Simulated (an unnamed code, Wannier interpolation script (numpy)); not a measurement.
# CrN: cost and accuracy of the Hall conductivities

Cheaper and tighter settings are run for CrN. Which results move, and what do they cost?

Main program and level: unnamed code; PBEsol, plane waves, spinors with spin–orbit coupling; Wannier interpolation.

### 1. The starting structure

Symmetry: F-43m, No. 216, cubic system. Conventional cell: a = 4.400 Å, b = 4.400 Å, c = 4.400 Å, α = 90.00°, β = 90.00°, γ = 90.00°. Nearest to Cr lie 4 N at 1.91 Å. N has 4 Cr at 1.91 Å nearest. Farther neighbours and most contacts between anions are not listed.

The cell is taken from the Materials Project. The cell comes from a database of computed structures and need not be a phase that has been made.

### 2. The state with spin–orbit coupling, the unnamed code

Anomalous and spin Hall currents need spin–orbit coupling here, so the states are spinors from the start. The run fixes the density and the energy scale for the windows of the Wannier step. With the coupling on, the direction of the moments lowers the symmetry and decides which components may be finite. A path through the zone is solved too, as a test for the model.

Starting order: parallel moments, majority spin along (0.00, 1.00, 0.00).

input.yaml reads:

```yaml
crystal:
  lattice:
    - [0.0, 2.19985822, 2.19985822]
    - [2.19985822, 0.0, 2.19985822]
    - [2.19985822, 2.19985822, 0.0]
  atoms:
    - { symbol: Cr, position: [0.25, 0.25, 0.25], spin: 3.0, spin_axis: [0.0, 1.0, 0.0] }
    - { symbol: "N", position: [0.0, 0.0, 0.0] }
kpoints:
  mp_grid: { grid: [7, 7, 7] }
  band_path:
    path:
      - [0.0, 0.0, 0.0]
      - [-0.5, -0.5, 0.0]
      - [-0.375, -0.375, 0.25]
      - [-0.375, 0.0, 0.375]
      - [0.0, 0.0, 0.0]
      - [0.0, 0.0, 0.5]
    npoints: 15
scf:
  occupations: { method: fermi_dirac, width: 0.05 }
  n_extra_bands: 11
  max_iter: 120
hamiltonian:
  xc: pbesol
  pseudopotentials: { kind: nc_fr }
magnetization:
  noncollinear: true
  spin_orbit: true
basis:
  ecutwfc: 900.0
output:
  write_bands: true
  eigenvalues: true
checkpoint:
  write: ck
```

The run is started by

```console
dft run input.yaml --threads 2 --pin off --max-ram 5120MiB --backend cpu --events-out ev --progress --plain --runs-dir out
```

Numbers of over 12 decimals in the logs are rounded to 6 here.

Output:

```text
Warning: basis.ecutwfc = 900 eV is below the records' recommended 1278.935154 eV, and the density's cutoff is lower with it unless basis.ecutrho_ratio is high enough to keep the records' density cutoff: compare with a run at a higher cutoff
scf.n_extra_bands = 11 over 19 filled bands (N_el = 19.0): the run solves 30 bands
Engine: dft, aarch64-unknown-linux-gnu
Pseudopotentials: kind: nc_fr
[...]
k-point 0: bands = [... 15 lower, 8.5250, 12.3104, 12.3104, 14.8415, 14.8416, 16.2362, 16.4426, 17.8435, ... 7 higher]
  k-point 1: bands = [... 15 lower, 8.6410, 12.2419, 12.2512, 14.7090, 14.7199, 16.5890, 17.1350, 17.6429, ... 7 higher]
  k-point 2: bands = [... 15 lower, 8.8825, 12.3001, 12.3169, 14.6678, 14.6859, 15.1880, 16.2808, 17.0486, ... 7 higher]
  k-point 57: bands = [... 15 lower, 9.7772, 11.3940, 12.5410, 12.5969, 13.4436, 14.4323, 14.5884, 15.5235, ... 7 higher]
[key lines of the parts left out:]
SCF converged after 15 iterations
Magnetization: |M| = 1.9304 μB,  M = (-0.0000, +1.9304, +0.0000) μB
Free energy (F): -2700.996375 eV
Fermi energy:    13.727799 eV
```

Elapsed: 28 s, on 2 threads of Arm Neoverse V1, shared host; peak memory 0.42 GiB; 55 s of CPU time.

Read from the output:

- Fermi energy: 13.73 eV
- magnetization: 1.930 μB

The run ends ferromagnetic, in the typed pattern.

The cutoff lies under the one recommended for these potentials, to save time; total energies need not be converged at it.

### 3. Wannier functions

The dense sums are done on a tight-binding model made from this coarse mesh. The frozen window covers the Fermi energy, where the model has to be best; the outer window reaches high to give the trial orbitals states to project on.

Trial orbitals: Cr 4s, Cr 3d, N 2s and N 2p (20 spinor functions). The windows are counted from the Fermi energy of the run before: outer to 14.7 eV above it, frozen to 2.0 eV.

input.yaml, the sections that differ from step 2:

```yaml
kpoints:
  mp_grid: { grid: [7, 7, 7] }
checkpoint:
  read: ck
  post_process_only: true
output:
  wannier:
    kmesh: [4, 4, 4]
    projections:
      - { species: Cr, l: s, shell: 4 }
      - { species: Cr, l: d, shell: 3 }
      - { species: "N", l: s, shell: 2 }
      - { species: "N", l: p, shell: 2 }
    seedname: w
    disentanglement:
      window: [-2.91, 28.38]
      frozen_window: [-2.91, 15.73]
      conv_tol: 1.0e-07
      mix: 1.0
    minimise: true
    conv_tol: 1.0e-05
    max_iter: 1500
    write_tb: true
    ahc: { kmesh: [20, 20, 20], sigma_tolerance_s_per_cm: 25.0 }
# crystal, scf, hamiltonian, magnetization, basis: as in step 2
```

Output:

```text
[...]
Crystal: 2 atoms, lattice volume = 21.292 Å³
Basis set: ecut = 900 eV, 1291 PW (Γ)
Bands: 30, of which v1, the nominal top of the filled ones, is band 19 counted from 1 (18 counted from 0)
Symmetry: 4 space group operations + 4 with time reversal
[...]
k-points: 58 of 343 (time reversal used)
Projection manifold: j_resolved (fully-relativistic pseudo-atomic orbitals)
[...]
WARN: <dir> 770 periodic images of 732 elements of H(R) lie 4.88e-4 to 1.95e-3 Å beyond their element's nearest image, near the 9.77e-4 Å window within which an element is shared among its images; whether they share it moves the interpolated H(k) by 3.1e-2 eV (Frobenius norm, root mean square over the Brillouin zone); at the model's own mesh points H(k) does not change
[key lines of the parts left out:]
Magnetization: |M| = 1.9304 μB,  M = (+0.0000, +1.9304, +0.0000) μB
Free energy (F): -2700.996375 eV
Fermi energy:    13.727799 eV
```

It took 40 s on 2 threads; peak memory 0.36 GiB; 80 s of CPU time.

This step gave:

- gauge-invariant spread: 11.91 Å²
- total spread: 13.50 Å²
- line searches of the spread: 36
- subspace iterations: 22
- mean miss of frozen states between mesh points: 0.002251 eV

The run warns that some states missed the solver's threshold; the test on the path below shows whether that reached the model.

### 4. Interpolation on dense meshes

The Berry curvature peaks sharply where spin–orbit coupling splits states near the Fermi energy, so the sum is repeated on finer meshes, and a temperature smooths the occupation step.

A script picks the subspace from the projections, lowers the spread by a short descent, and takes spin and orbital operators from the orthonormalised projections. Pairs of states closer than 0.02 eV are damped in the spin and orbital sums (the key broadening serves the optics alone). Meshes are rounded to multiples of the Wannier mesh, and the results are averaged over the point group, which imposes its zeros and equalities. The tops of the windows are set anew from the energies on the Wannier mesh. Vectors are given as (σ_yz, σ_zx, σ_xy). The axis is that of the majority spin, which the programs print as a positive magnetization (up less down electrons); the magnetic moment of electrons points against their spin, so papers that count along it give the other sign.

berry.in reads:

```
seed = w
model = projections
fermi_energy = 13.72780
temperature = 300
threads = 2
electrons = 11
moments = -0.000 1.787 0.000  0.000 0.374 -0.000
meshes = 24 24 24  48 48 48  72 72 72
reduce_mesh = true
outer_window = -2.91 28.17
frozen_window = -2.91 15.73
subspace_iterations = 15
spread_steps = 150
start = atomic
broadening = 0.05
plane = -0.5 -0.0 -0.5  1 0 0  0 0 1
plane_points = 61
node_window = 0.2
node_mesh = 14
tight_binding_limit = true
bands_file = bands.tsv
path = 0 0 0  -0.5 -0.5 0  -0.375 -0.375 0.25  -0.375 0 0.375  0 0 0  -0 -0 0.5
check_window = 1.5
```

The run is started by

```console
python berry.py berry.in
```

Output:

```text
Wannier interpolation of Berry-phase quantities

 bands 34, functions 20, k-points 64 (4 4 4), neighbours 8
 states in the outer window: 20 to 25; frozen: 12 to 16
 subspace: Omega_I = 12.9540 A^2 after 15 iterations; least singular value of the projections 1.12e-11; spread descent 150 steps; share on the trial orbitals 0.9706
 total spread 20.7494 A^2
   n      centre (A)                     spread (A^2)
   1    0.9399    0.8209    1.3060     3.6656
   2    0.9429    0.8238    1.3053     3.6673
   3    1.0994    1.0996    1.1015     0.6562
   4    1.0993    1.0996    1.1015     0.6562
   5    1.0997    1.1017    1.1002     0.6205
   6    1.0998    1.1015    1.1002     0.6201
[...]
sums are averaged over 8 operations of the point group (4 with time reversal)
 Fermi level of the model for 11 electrons at 300 K: 13.8398 eV (+112 meV from the typed one)

 bands on the path within 1.5 eV of the Fermi level: miss against the run's own, r.m.s. 110.1 meV, largest 925 meV (662 levels)
 model ready after 9 s

 anomalous Hall conductivity at the Fermi level (S/cm)
   mesh            T = 0: yz          zx          xy    |  T: yz          zx          xy       seconds   points summed
   24   24   24          0.0       -49.8         0.0  |         0.0       -69.2         0.0       5.7     13824
   48   48   48          0.0       -86.0         0.0  |         0.0       -86.6         0.0       7.0     16768
   72   72   72          0.0       -63.4         0.0  |         0.0      -132.5         0.0      21.9     52736
 mesh 24 24 24: spin Hall z:xy x:yz y:zx    -364.0    -345.2       8.2; orbital    1271.1    1227.2    1281.2; Nernst   0.000   0.208   0.000
 mesh 48 48 48: spin Hall z:xy x:yz y:zx    -284.2    -392.5       3.8; orbital    1242.5    1250.5    1212.7; Nernst   0.000  -0.348   0.000
 mesh 72 72 72: spin Hall z:xy x:yz y:zx    -238.4    -435.5       6.4; orbital    1241.8    1248.3    1218.1; Nernst   0.000  -0.225   0.000
 without the off-diagonal position elements, mesh 48 48 48, at T:         0.0       -82.7         0.0
 largest part removed by the averaging on the shifted mesh 24 24 24 (noise of model and mesh): ahc 134, shc 189, ohc 92

 at the Fermi level, T = 300 K: states below 11.000, density of states 1.143 /eV a cell
 anomalous Nernst conductivity yz zx xy (A/(m K)):     0.000    -0.225     0.000
 plasma energies xx yy zz (eV):    5.871    6.240    5.871
 spin moment of the model (muB):    0.000    1.998    0.000
 orbital moment about the atoms (muB):   0.0000  -0.0245   0.0000
 spin Hall conductivity ((hbar/e) S/cm); rows current, columns field
   x         0.0        0.0        0.0
             0.0        0.0     -435.5
             0.0      238.4        0.0
   y         0.0        0.0       -6.4
             0.0        0.0        0.0
             6.4        0.0        0.0
   z         0.0     -238.4        0.0
           435.5        0.0        0.0
             0.0        0.0        0.0
 orbital (atom-centred) Hall conductivity ((hbar/e) S/cm); rows current, columns field
   x         0.0        0.0        0.0
             0.0        0.0     1248.3
             0.0    -1241.8        0.0
   y         0.0        0.0    -1218.1
             0.0        0.0        0.0
          1218.1        0.0        0.0
   z         0.0     1241.8        0.0
         -1248.3        0.0        0.0
             0.0        0.0        0.0
 Berry curvature dipole D_ab:   0.4491   0.0000   0.0000   0.0000   0.0000   0.0000   0.0000   0.0000  -0.4491

[...]
curvature map on 61 x 61 points: largest |Omega| x y z (A^2)       52.4       46.6       72.1

 touching points of neighbouring bands within 0.2 eV: 5 found (3 s; the search isn't exhaustive)
    k (fractional)              lower band  E-EF (eV)  Chern number
  -0.4124  -0.1974   0.0866       11      -0.077 line or unresolved
  -0.0506  -0.2858   0.2338       11       0.149 line or unresolved
   0.2303  -0.1357  -0.2548       11       0.121 line or unresolved
  -0.2339   0.2912   0.0619       11       0.128 line or unresolved
   0.3740   0.2583  -0.3854       11      -0.049 line or unresolved

 done after 52 s
```

Elapsed: 52 s, on 2 threads; peak memory 0.14 GiB; 94 s of CPU time.

The model misses the run's bands near the Fermi energy by more than 50 meV r.m.s. or 400 meV, so its sums are not taken as properties.

Numbers from this step:

| Item | Value |
| --- | --- |
| least singular value of the projections | 1.12e-11 |
| miss along the path near the Fermi energy, r.m.s. | 0.1101 eV |
| miss along the path near the Fermi energy, largest | 0.9248 eV |

### 5. The state with spin–orbit coupling, the unnamed code

The chain is run anew with the cutoff, the self-consistent mesh, the Wannier mesh and the top of the frozen window raised together, so their effects aren't told apart.

Starting order: parallel moments, majority spin along (0.00, 1.00, 0.00).

input.yaml, the sections that differ from step 3:

```yaml
kpoints:
  mp_grid: { grid: [8, 8, 8] }
  band_path:
    path:
      - [0.0, 0.0, 0.0]
      - [-0.5, -0.5, 0.0]
      - [-0.375, -0.375, 0.25]
      - [-0.375, 0.0, 0.375]
      - [0.0, 0.0, 0.0]
      - [0.0, 0.0, 0.5]
    npoints: 15
basis:
  ecutwfc: 1020.0
output:
  write_bands: true
  eigenvalues: true
checkpoint:
  write: ck
# crystal, scf, hamiltonian, magnetization: as in step 3
```

The run is started by

```console
dft run input.yaml --threads 2 --pin off --max-ram 5120MiB --backend cpu --events-out ev --progress --plain --runs-dir out
```

Output:

```text
[...]
Crystal: 2 atoms, lattice volume = 21.292 Å³
Basis set: ecut = 1020 eV, 1591 PW (Γ)
Bands: 30, of which v1, the nominal top of the filled ones, is band 19 counted from 1 (18 counted from 0)
Symmetry: 4 space group operations + 4 with time reversal
[...]
k-points: 87 of 512 (time reversal used)
[...]
k-point 0: bands = [... 15 lower, 8.5373, 12.2922, 12.2923, 14.8346, 14.8346, 16.2269, 16.4517, 17.8123, ... 7 higher]
  k-point 1: bands = [... 15 lower, 8.6315, 12.2469, 12.2552, 14.7389, 14.7487, 16.5954, 17.0401, 17.6168, ... 7 higher]
  k-point 2: bands = [... 15 lower, 8.8395, 12.2522, 12.2674, 14.6549, 14.6714, 15.6119, 16.6763, 17.2159, ... 7 higher]
  k-point 86: bands = [... 15 lower, 9.8995, 11.3091, 12.3909, 12.4783, 13.2809, 14.2743, 14.4730, 15.4632, ... 7 higher]
[key lines of the parts left out:]
SCF converged after 15 iterations
Magnetization: |M| = 1.9668 μB,  M = (-0.0000, +1.9668, +0.0000) μB
Free energy (F): -2701.239725 eV
Fermi energy:    13.750539 eV
```

It took 46 s on 2 threads; peak memory 0.54 GiB; 93 s of CPU time.

Read from the output:

* Fermi energy: 13.75 eV
* magnetization: 1.967 μB

The run ends ferromagnetic, in the typed pattern.

Against the run before, the free energy moves by -122 meV an atom.

### 6. Wannier functions

The Wannier step is made anew for this run.

Trial orbitals: Cr 4s, Cr 3d, N 2s and N 2p (20 spinor functions). The windows are counted from the Fermi energy of the run before: outer to 14.6 eV above it, frozen to 3.0 eV.

input.yaml, the sections that differ from step 5:

```yaml
kpoints:
  mp_grid: { grid: [8, 8, 8] }
checkpoint:
  read: ck
  post_process_only: true
output:
  wannier:
    kmesh: [5, 5, 5]
    projections:
      - { species: Cr, l: s, shell: 4 }
      - { species: Cr, l: d, shell: 3 }
      - { species: "N", l: s, shell: 2 }
      - { species: "N", l: p, shell: 2 }
    seedname: w
    disentanglement:
      window: [-2.91, 28.38]
      frozen_window: [-2.91, 16.75]
      conv_tol: 1.0e-07
      mix: 1.0
    minimise: true
    conv_tol: 1.0e-05
    max_iter: 1500
    write_tb: true
    ahc: { kmesh: [20, 20, 20], sigma_tolerance_s_per_cm: 25.0 }
# crystal, scf, hamiltonian, magnetization, basis: as in step 5
```

Output:

```text
[...]
Crystal: 2 atoms, lattice volume = 21.292 Å³
Basis set: ecut = 1020 eV, 1591 PW (Γ)
Bands: 30, of which v1, the nominal top of the filled ones, is band 19 counted from 1 (18 counted from 0)
Symmetry: 4 space group operations + 4 with time reversal
[...]
k-points: 87 of 512 (time reversal used)
Projection manifold: j_resolved (fully-relativistic pseudo-atomic orbitals)
[...]
k-point 0: bands = [... 15 lower, 8.5373, 12.2922, 12.2923, 14.8346, 14.8346, 16.2269, 16.4517, 17.8123, ... 7 higher]
  k-point 1: bands = [... 15 lower, 8.6315, 12.2469, 12.2552, 14.7389, 14.7487, 16.5954, 17.0401, 17.6168, ... 7 higher]
  k-point 2: bands = [... 15 lower, 8.8395, 12.2522, 12.2674, 14.6549, 14.6714, 15.6119, 16.6763, 17.2159, ... 7 higher]
  k-point 86: bands = [... 15 lower, 9.8995, 11.3091, 12.3909, 12.4783, 13.2809, 14.2743, 14.4730, 15.4632, ... 7 higher]
[...]
[key lines of the parts left out:]
Magnetization: |M| = 1.9668 μB,  M = (+0.0000, +1.9668, +0.0000) μB
Free energy (F): -2701.239725 eV
Fermi energy:    13.750539 eV
```

Elapsed: 1.8 min, on 2 threads; peak memory 0.55 GiB.

This step gave:

```yaml
gauge_invariant_spread: 12.77 Å²
total_spread: 14.50 Å²
line_searches_of_the_spread: 79
subspace_iterations: 234
mean_miss_of_frozen_states_between_mesh_points: 0.001210 eV
```

The run warns that some states missed the solver's threshold; the test on the path below shows whether that reached the model.

(Part 1 of 2 ends here.)

[Logs and program files are shortened in this print: banners, set-up blocks, solver, clock and traceback lines can be left out without a mark of their own.]

[Logs are printed without paths, hosts, clocks, repeated set-up lines and the standing remarks that a program may print on its own settings, such as how far it seeks lower states.]

[Hosts, paths, dates, database ids (printed as entryN), source tags and the programs' standing remarks are cut or masked in the printed files.]

[Where a cell is said to come from a database of computed structures, the database is the Materials Project.]

[Lattice constants of own cells that a recipe calls measured were typed without a cited source.]
